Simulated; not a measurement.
# CaS (Oldhamite, Fm-3m): thermal expansion under pressure, part 2 of 2

Wanted: expansion, heat capacity and stiffness of CaS (Oldhamite) along isobars.

DFT RPBE, scalar-relativistic, plane waves, PAW.

So far, principal linear expansion coefficients at 298 K (× 1e-6/K): step 7 (phonons on strained cells, pressure 2 GPa) 14.4.

The database entry behind the starting cell differs from later determinations by our own check (0.1 to 0.3 % short, probably kX units), so it need not match the best structure at ambient conditions.

## (9) Phonons on strained cells, pressure 10 GPa

Thermal expansion follows from how the free energy of the vibrations (and of the electrons in a metal) changes with strain, so the program makes strained cells, their phonons and a fit in one run.

Contents of input.yaml:

```yaml
crystal:
  lattice:
    - [0.0, 2.7576435162, 2.7576435162]
    - [2.7576435162, 0.0, 2.7576435162]
    - [2.7576435162, 2.7576435162, 0.0]
  atoms:
    - { symbol: Ca, position: [0.0, 0.0, 0.0] }
    - { symbol: S, position: [0.5, 0.5, 0.5] }
kpoints:
  mp_grid: { grid: [8, 8, 8] }
hamiltonian:
  xc: rpbe
scf:
  occupations: { method: fixed }
output:
  eigenvalues: true
phonons:
  method: dfpt
  qmesh: [4, 4, 4]
  temperatures: { t_max: 800.0, t_step: 50 }
  thermal_expansion: { pressure: 10.0 }
```

Command:

```console
dft run input.yaml --threads 4 --pin off --max-ram 8192MiB --backend cpu --events-out ev --progress --plain --runs-dir out
```

Elapsed: 6.1 min, on 4 threads of Arm Neoverse V1, shared host; peak memory 1 GiB; 23 min of CPU time.

This step gave:

* pressure: 9.996 GPa
* volume expansion coefficient at 298 K: 25.56 1e-6/K
* C_P at 298 K: 22.72 J/mol-atom/K
* entropy at 298 K: 25.71 J/mol-atom/K
* isothermal bulk modulus at 298 K: 86.76 GPa
* Grüneisen parameter at 298 K: 1.256
* volume at 298 K: 21.17 Å³/atom
* principal linear expansion coefficients at 298 K: 8.521, 8.521, 8.521 1e-6/K

Strained cells of the study; zero-point energy where phonons were solved; the pressures are stresses at a fixed cutoff and can carry an offset from the finite basis. Expansion cells, by row:

```csv
cell,|a| (Å),|b| (Å),|c| (Å),V (Å³/atom),E - E_lowest (meV/atom),"pressure, compression positive (GPa)",gap (eV),zero-point energy (meV/atom)
1,3.9,3.9,3.9,20.97,51.55,9.992,2.234,-
2,3.931,3.931,3.931,21.48,23.21,7.938,2.303,-
3,3.869,3.869,3.869,20.48,85.85,12.23,2.16,-
4,3.9,3.9,3.9,20.97,51.39,9.981,2.234,42.08
5,3.92,3.92,3.92,21.29,32.99,8.675,2.278,41.22
6,3.928,3.928,3.928,21.43,25.67,8.127,2.297,40.85
7,3.942,3.942,3.942,21.66,14.56,7.254,2.327,40.24
8,3.861,3.861,3.861,20.36,95.27,12.81,2.141,-
9,3.881,3.881,3.881,20.66,72.13,11.36,2.188,-
10,3.963,3.963,3.963,22.01,0,6.007,2.37,-
```

Quasi-harmonic; a, b, c are the run's own cell vectors. Expansion, by row:

```csv
T (K),a (Å),b (Å),c (Å),alpha (deg),beta (deg),gamma (deg),cell volume (Å³/cell),alpha_a (1e-6/K),alpha_b (1e-6/K),alpha_c (1e-6/K),alpha_V (1e-6/K),C_P (J/mol-atom/K),C_V (J/mol-atom/K),S (J/mol-atom/K),B_T (GPa),B_S (GPa),Grueneisen,extrapolation,fit error (1e-6/K)
0,3.906,3.906,3.906,60,60,60,42.15,0,0,0,0,0,0,0,88.75,88.75,-,0,0
50,3.906,3.906,3.906,60,60,60,42.15,0.76,0.76,0.76,2.28,3.154,3.153,1.065,88.73,88.74,0.813,0,0
100,3.907,3.907,3.907,60,60,60,42.16,3.82,3.82,3.82,11.46,11.59,11.58,5.887,88.51,88.62,1.112,0,0
150,3.908,3.908,3.908,60,60,60,42.19,6.08,6.08,6.08,18.25,17.12,17.06,11.74,88.12,88.41,1.198,0,0.01
200,3.909,3.909,3.909,60,60,60,42.24,7.34,7.34,7.34,22.03,20.08,19.97,17.12,87.68,88.16,1.23,0,0.01
250,3.911,3.911,3.911,60,60,60,42.29,8.07,8.07,8.07,24.22,21.74,21.58,21.79,87.22,87.88,1.247,0,0.01
298.1,3.912,3.912,3.912,60,60,60,42.34,8.52,8.52,8.52,25.56,22.72,22.51,25.71,86.76,87.59,1.256,0,0.01
300,3.912,3.912,3.912,60,60,60,42.34,8.54,8.54,8.54,25.61,22.75,22.54,25.85,86.74,87.58,1.256,0,0.01
350,3.914,3.914,3.914,60,60,60,42.39,8.85,8.85,8.85,26.55,23.42,23.14,29.41,86.26,87.28,1.263,0,0.02
400,3.916,3.916,3.916,60,60,60,42.45,9.08,9.08,9.08,27.25,23.88,23.55,32.57,85.78,86.96,1.269,0,0.02
450,3.917,3.917,3.917,60,60,60,42.51,9.26,9.26,9.26,27.79,24.22,23.84,35.41,85.29,86.65,1.273,0,0.02
500,3.919,3.919,3.919,60,60,60,42.57,9.41,9.41,9.41,28.24,24.48,24.05,37.97,84.8,86.33,1.277,0,0.01
550,3.921,3.921,3.921,60,60,60,42.63,9.54,9.54,9.54,28.63,24.69,24.2,40.31,84.31,86.01,1.28,0,0.01
600,3.923,3.923,3.923,60,60,60,42.69,9.66,9.66,9.66,28.97,24.86,24.32,42.47,83.81,85.68,1.283,0,0.01
650,3.925,3.925,3.925,60,60,60,42.75,9.76,9.76,9.76,29.28,25.01,24.41,44.47,83.31,85.35,1.286,0,0.01
700,3.927,3.927,3.927,60,60,60,42.82,9.86,9.86,9.86,29.57,25.14,24.49,46.33,82.82,85.03,1.289,0,0.01
750,3.929,3.929,3.929,60,60,60,42.88,9.95,9.95,9.95,29.84,25.26,24.55,48.06,82.31,84.69,1.292,0,0.02
800,3.931,3.931,3.931,60,60,60,42.94,10.04,10.04,10.04,30.11,25.36,24.59,49.7,81.81,84.36,1.295,0,0.03
```

The expansion coefficient by temperature; values in 1e-6/K:

```csv
temperature (K),volume,principal 1
0,0,0
50,2.28,0.76
100,11.5,3.82
150,18.2,6.08
200,22.0,7.34
250,24.2,8.07
298,25.6,8.52
300,25.6,8.54
350,26.6,8.85
400,27.2,9.08
450,27.8,9.26
500,28.2,9.41
550,28.6,9.54
600,29.0,9.66
650,29.3,9.76
700,29.6,9.86
750,29.8,9.95
800,30.1,10.0
```

Changing the pressure (2 → 10 GPa) takes the volume expansion at 298 K from 43.4 to 25.6 × 10⁻⁶/K and B_T from 55.9 to 86.8 GPa.

## (10) Outcome

* settings of these figures: RPBE, 487.2 eV, k 8×8×8, q 4×4×4, 2 GPa
* volume expansion coefficient at 298 K: 43.35 1e-6/K
* C_P at 298 K: 23.62 J/mol-atom/K
* entropy at 298 K: 29.26 J/mol-atom/K
* isothermal bulk modulus at 298 K: 55.93 GPa
* Grüneisen parameter at 298 K: 1.494
* volume at 298 K: 23.71 Å³/atom
* principal linear expansion coefficients at 298 K: 14.45, 14.45, 14.45 1e-6/K

In words: Near room temperature and at 2 GPa CaS (Oldhamite) expands by 43.4 × 10⁻⁶/K in volume by RPBE, with C_P = 23.6 J/(mol K) per mole of atoms and B_T = 55.9 GPa. C_P at room temperature is 95 % of the classical 3R an atom. Going from 2 to 10 GPa changes the volume expansion at 298 K from 43.4 to 25.6 × 10⁻⁶/K; since α = γC_V/(B V), it follows the bulk modulus (55.9 → 86.8 GPa) and the Grüneisen parameter (1.5 → 1.3). The PAW files were made for PBE and are used here under another functional, for which the program regenerates the frozen cores.

[Logs are printed without paths, hosts, clocks, repeated set-up lines and the standing remarks that a program may print on its own settings, such as how far it seeks lower states.]

[Hosts, paths, dates, database ids (printed as entryN), source tags and the programs' standing remarks are cut or masked in the printed files.]

[A step with changed settings may run another functional than the one named; its input shows which.]
